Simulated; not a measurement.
# One crystal, many levels of theory: Ga2Se3 (Cc), part 2 of 2

Aim: the gap of Ga2Se3 (Cc) at several levels of theory on one structure, with the time that each takes.

Density functionals, hybrids and G0W0, plane waves, PAW. Known limits of the many-body steps: finite bands, screening cutoff and k mesh; no spin-orbit coupling in G0W0; d shells not analysed.

So far. Step 5 (PBE0 on the 4×4×2 mesh): Over mesh and listed points the gap is 2.786 eV, direct, at k = Γ. PBE0 against HSE06: 2.786 − 2.133 = +0.653 eV, with the same mesh, files and cutoff, and both edges at the same k points. Step 6 (G0W0@LDA, 4×4×2 mesh, 1024 empty bands, screening to …): Over 10 of 14 irreducible mesh points the G0W0 gap is 2.046 eV, direct, at k = Γ. The LDA gap of this run on the mesh is 0.984 eV.

In doubt: masses and optical values from hybrid runs of this build are listed as unsure (steps 7, 8), which bears on the screening that GW takes from such a start.

## (7) G0W0@HSE06, 4×4×2 mesh, 476 empty bands, screening to 90 eV, PAW set soft_1 files

This step: G0W0 on HSE06, plane waves, PAW; PAW set soft_1.

Input file input.yaml:

```yaml
crystal:
  lattice:
    - [3.33, -5.825, 0.0]
    - [3.33, 5.825, 0.0]
    - [-2.0713146338, 0.0, 6.3297121331]
  atoms:
    - { symbol: Ga, position: [0.2131, 0.7267, 0.9967] }
    - { symbol: Ga, position: [0.7267, 0.2131, 0.4967] }
    - { symbol: Ga, position: [0.5798, 0.4202, 0.0] }
    - { symbol: Ga, position: [0.4202, 0.5798, 0.5] }
    - { symbol: Se, position: [0.6161, 0.1017, 0.1073] }
    - { symbol: Se, position: [0.1017, 0.6161, 0.6073] }
    - { symbol: Se, position: [0.2504, 0.414, 0.1116] }
    - { symbol: Se, position: [0.414, 0.2504, 0.6116] }
    - { symbol: Se, position: [0.9481, 0.7895, 0.1368] }
    - { symbol: Se, position: [0.7895, 0.9481, 0.6368] }
kpoints:
  mp_grid: { grid: [4, 4, 2] }
hamiltonian:
  xc: hse06
  pseudopotentials: { kind: paw, paw: { folder: soft_1 } }
scf:
  occupations: { method: fixed }
gw:
  n_empty_bands: 476
  ecut_chi: 90
  qp_bands: [v3, c3]
  qp_kpoints: band_edges
  screening: { model: contour_deformation }
```

Launch:

```bash
dft run input.yaml --threads 3 --pin off --max-ram 92160MiB --backend cuda --events-out ev --progress --plain --runs-dir out --devices 1 --max-vram 13GiB
```

Numbers of over 12 decimals in the logs are rounded to 6 here.

What it wrote:

```text
GPUs: using 1 of 1 available (devices: 1).
[...]
GPU FFT provider: cuFFT
GPU libraries: cuBLAS 13.8.2, cuFFT 12.4.0, cuSOLVER 12.3.4
Crystal: 10 atoms, lattice volume = 245.558 Å³
Basis set: ecut = 420 eV, 4803 PW (Γ)
Bands: 89, of which v1, the nominal top of the filled ones, is band 74 counted from 1 (73 counted from 0)
Symmetry: 2 space group operations
[...]
k-points: 14 of 32 (time reversal used)
[...]
1    72      5.2585   -17.9868     1.7517   -16.0423  0.7864     5.0653     5.0657  root
     1    73      5.7993   -17.7024     1.8462   -15.6433  0.7811     5.5858     5.5864  root
[...]
12    74      6.0619   -17.7910     1.8807   -15.6939  0.7804     5.8448     5.8455  root
    12    75      8.8823    -9.7660    -3.5103   -13.5933  0.8077     9.2004     9.1994  root
    12    76      9.0548    -8.0598    -3.5330   -11.7712  0.8110     9.2335     9.2331  root
    12    77      9.3439    -7.3085    -3.4864   -10.9077  0.8150     9.4568     9.4566  root
[key lines of the parts left out:]
Free energy (F): -47963.736254 eV
Fermi energy:    6.233015 eV
```

The job ended after 3.7 min (1 × NVIDIA H100 80GB HBM3 (shared by 6 runs) with 3 threads of AMD EPYC 7R13 (Zen 3), shared host; peak memory 3.3 GiB).

This step gave:

* bands summed: 550
* RPA ε∞ on this mesh (eigenvalues): 5.796, 5.848, 6.341
* plane waves in the screening matrix: 471
* G0W0 gap over the corrected points: 2.654 eV
* k of the valence top: 0, 0, 0
* k of the conduction bottom: 0, 0, 0
* starting gap on the mesh: 2.133 eV
* Z at the valence top: 0.7830
* Z at the conduction bottom: 0.8107
* least direct G0W0 gap over the corrected points: 2.654 eV

Over 10 of 14 irreducible mesh points the G0W0 gap is 2.654 eV, direct, at k = Γ. The HSE06 gap of this run on the mesh is 2.133 eV. The two states that bound the G0W0 gap lie that far apart at the start, so the correction of the gap is 2.654 − 2.133 = +0.521 eV. G0W0@HSE06 against G0W0@LDA with 550 bands (a further run, in the table below): 2.654 − 2.045 = +0.609 eV, with the same mesh, files and cutoffs, and both edges at the same k points.

## (8) G0W0@PBE0, 4×4×2 mesh, 476 empty bands, screening to 90 eV, PAW set soft_1 files

This step: G0W0 on PBE0, plane waves, PAW; PAW set soft_1.

input.yaml, as its differences from that of step 7:

```diff
@@ -19,3 +19,3 @@
 hamiltonian:
-  xc: hse06
+  xc: pbe0
   pseudopotentials: { kind: paw, paw: { folder: soft_1 } }
```

What it wrote:

```text
GPUs: using 1 of 1 available (devices: 1).
[...]
GPU FFT provider: cuFFT
GPU libraries: cuBLAS 13.8.2, cuFFT 12.4.0, cuSOLVER 12.3.4
Crystal: 10 atoms, lattice volume = 245.558 Å³
Basis set: ecut = 420 eV, 4803 PW (Γ)
Bands: 89, of which v1, the nominal top of the filled ones, is band 74 counted from 1 (73 counted from 0)
Symmetry: 2 space group operations
[...]
k-points: 14 of 32 (time reversal used)
[...]
1    72      4.9012   -18.0013     1.6561   -16.4031  0.8016     4.9590     4.9591  root
     1    73      5.4383   -17.7254     1.7394   -16.0217  0.7975     5.4739     5.4739  root
[...]
12    74      5.6993   -17.8093     1.7727   -16.0702  0.7968     5.7328     5.7328  root
    12    75      9.2041    -9.7422    -3.4271   -13.2573  0.8210     9.2922     9.2921  root
    12    76      9.3855    -7.9933    -3.4431   -11.3735  0.8242     9.3227     9.3226  root
    12    77      9.6726    -7.3339    -3.3951   -10.6091  0.8275     9.5529     9.5528  root
[key lines of the parts left out:]
Free energy (F): -47963.500003 eV
Fermi energy:    5.872568 eV
```

Run time: 2.4 min. Hardware: 1 × NVIDIA H100 80GB HBM3 (shared by 6 runs) with 3 threads; peak memory 3.3 GiB; 3.3 min of CPU time.

This step gave:

```yaml
bands_summed: 550
rpa_eps_infinity_on_this_mesh_eigenvalues: 5.221, 5.282, 5.556
plane_waves_in_the_screening_matrix: 471
g0w0_gap_over_the_corrected_points: 2.849 eV
k_of_the_valence_top: 0, 0, 0
k_of_the_conduction_bottom: 0, 0, 0
starting_gap_on_the_mesh: 2.786 eV
z_at_the_valence_top: 0.7990
z_at_the_conduction_bottom: 0.8239
least_direct_g0w0_gap_over_the_corrected_points: 2.849 eV
```

Over 10 of 14 irreducible mesh points the G0W0 gap is 2.849 eV, direct, at k = Γ. The PBE0 gap of this run on the mesh is 2.786 eV. The two states that bound the G0W0 gap lie that far apart at the start, so the correction of the gap is 2.849 − 2.786 = +0.063 eV. G0W0@PBE0 against G0W0@HSE06 with 550 bands: 2.849 − 2.654 = +0.195 eV, with the same mesh, files and cutoffs, and both edges at the same k points. The program's warnings for this run: coarse exchange mesh.

## (9) Gap and time by level

Each gap is the least one over the points named; times are wall times on shared hosts, not benchmarks. A G0W0 time includes the run's own self-consistent start. Runs with listed points see these and the mesh alone, so an edge that moves elsewhere is missed. Rows marked * are further runs, not shown as steps, whose inputs differ from the G0W0 step on the same start in the columns given; solver thresholds can differ too.

```
     level   mesh       files, cutoff  bands summed, screening                            points  gap (eV)  valence top  conduction bottom  least direct gap (eV)     time
       LDA  4×4×4  soft_1 PAW, 420 eV                        -                     mesh and path     0.990            Γ                  Γ                  0.990    8.1 s
   LDA+SOC  4×4×4  soft_1 PAW, 420 eV                        -            mesh and listed points     0.934            Γ                  Γ                  0.934     12 s
     HSE06  4×4×2  soft_1 PAW, 420 eV                        -            mesh and listed points     2.133            Γ                  Γ                  2.133     50 s
      PBE0  4×4×2  soft_1 PAW, 420 eV                        -            mesh and listed points     2.786            Γ                  Γ                  2.786     41 s
 G0W0@LDA*  4×4×2  soft_1 PAW, 420 eV               242, 45 eV  10 of 14 irreducible mesh points     2.046            Γ                  Γ                  2.046     21 s
 G0W0@LDA*  4×4×2  soft_1 PAW, 420 eV               550, 90 eV  10 of 14 irreducible mesh points     2.045            Γ                  Γ                  2.045     63 s
  G0W0@LDA  4×4×2  soft_1 PAW, 420 eV             1098, 150 eV  10 of 14 irreducible mesh points     2.046            Γ                  Γ                  2.046  2.2 min
 G0W0@LDA*  2×2×2  soft_1 PAW, 420 eV               550, 90 eV     all 6 irreducible mesh points     1.937            Γ                  Γ                  1.937     22 s
G0W0@HSE06  4×4×2  soft_1 PAW, 420 eV               550, 90 eV  10 of 14 irreducible mesh points     2.654            Γ                  Γ                  2.654  3.7 min
 G0W0@PBE0  4×4×2  soft_1 PAW, 420 eV               550, 90 eV  10 of 14 irreducible mesh points     2.849            Γ                  Γ                  2.849  2.4 min
```

## (10) Outcome

```
LDA, over mesh and path                                             : 0.990 eV
LDA+SOC, over mesh and listed points                                : 0.934 eV
HSE06, over mesh and listed points                                  : 2.133 eV
PBE0, over mesh and listed points                                   : 2.786 eV
G0W0@LDA (1098 bands, 4×4×2), over 10 of 14 irreducible mesh points : 2.046 eV
G0W0@HSE06, over 10 of 14 irreducible mesh points                   : 2.654 eV
G0W0@PBE0, over 10 of 14 irreducible mesh points                    : 2.849 eV
known limits                                                        : finite bands, screening cutoff and k mesh; no spin-orbit coupling in G0W0; d shells not analysed
```

In words: The rows run from 0.934 eV (LDA+SOC) to 2.849 eV (G0W0@PBE0). They differ in mesh, bands and screening cutoff of G0W0 and the points over which the gap was sought as well as in level, so only pairs that share these are like for like. LDA+SOC against LDA: 0.934 − 0.990 = −0.056 eV, with the same mesh, set of files (read in its fully relativistic form for the spin-orbit run) and cutoff, and both edges at the same k points. The spin-orbit run sees mesh and listed points alone, so its gap is an upper bound: the coupling can move an edge off these points, the more so as this crystal has no centre of inversion, and the change over the zone, its sign included where it is small, is not known. PBE0 against HSE06: 2.786 − 2.133 = +0.653 eV, with the same mesh, files and cutoff, and both edges at the same k points. G0W0@HSE06 against G0W0@LDA with 550 bands: 2.654 − 2.045 = +0.609 eV, with the same mesh, files and cutoffs, and both edges at the same k points. G0W0@PBE0 against G0W0@HSE06 with 550 bands: 2.849 − 2.654 = +0.195 eV, with the same mesh, files and cutoffs, and both edges at the same k points. G0W0@LDA (1098 bands, 4×4×2) moves the gap of its own start on the mesh by 2.046 − 0.984 = +1.062 eV, between the same two levels. Both edges that LDA shows over mesh and path lie at k points where levels were corrected. Levels at other points were not corrected, so a lower G0W0 gap elsewhere in the zone is not ruled out. G0W0@HSE06 moves the gap of its own start on the mesh by 2.654 − 2.133 = +0.521 eV, between the same two levels. Both edges that HSE06 shows over mesh and listed points lie at k points where levels were corrected. Levels at other points were not corrected, so a lower G0W0 gap elsewhere in the zone is not ruled out. G0W0@PBE0 moves the gap of its own start on the mesh by 2.849 − 2.786 = +0.063 eV, between the same two levels. Both edges that PBE0 shows over mesh and listed points lie at k points where levels were corrected. Levels at other points were not corrected, so a lower G0W0 gap elsewhere in the zone is not ruled out. What spin-orbit coupling does to the G0W0 levels was not computed, so no sum with the G0W0 gap is formed. For G0W0@LDA: from 242 bands and 45 eV to 1098 bands and 150 eV the gap moves by 2.046 − 2.046 = +0.000 eV (rung by rung 2.046, 2.045, 2.046 eV); bands and screening cutoff rise together, so their parts are not told apart. The three highest rungs (2.046, 2.045, 2.046 eV) lie within 0.01 eV and show no trend, so no line is drawn. The other G0W0 rows are shown at one basis each (550 bands), so their distance from the limit is not known here. With the 2×2×2 mesh in place of the 4×4×2 mesh and all else as in the G0W0@LDA row with 550 bands, the gap differs by 1.937 − 2.045 = −0.108 eV, and that of the start by 0.978 − 0.984 = −0.006 eV. For G0W0@PBE0: the program's warnings for this run: coarse exchange mesh. The G0W0 runs are scalar-relativistic. One-shot GW is known to converge slowly in bands for compounds with shallow d shells. The cell holds Ga; the filling of the d shell and its place against the gap were not analysed here. G0W0@LDA runs of this series with other atomic data on the same mesh, not shown as steps, give 2.048 eV (hard PAW, 1020 eV, 566 bands, screening to 90 eV; the table's row with the same empty bands and screening cutoff has 2.045 eV); where bands and cutoffs differ too, the part of the files is not isolated.

[Paths, hosts, dates, memory and timing lines, banners, echoed tables and standing remarks are left out of the program output.]

[Logs are printed without paths, hosts, clocks, repeated set-up lines and the standing remarks that a program may print on its own settings, such as how far it seeks lower states.]

[Runs of the session that timed out or met a known fault of the program may be left out.]

[Cells called generated may have been cut or substituted from an entry of the Crystallography Open Database or the Materials Project.]

[Hosts, paths, dates, database ids (printed as entryN), source tags and the programs' standing remarks are cut or masked in the printed files.]

[Where an RPA ε∞ is given, it is that of the G0W0 mesh and is not shown converged in it. Names of k-points follow the symmetry that the program found, which can be lower than the space group named. Band edges on a path are those of the sampled points; other points can move an edge, and change direct to indirect where valleys lie close.]

[Hybrid gaps are those of their k-mesh and are not shown converged in it.]
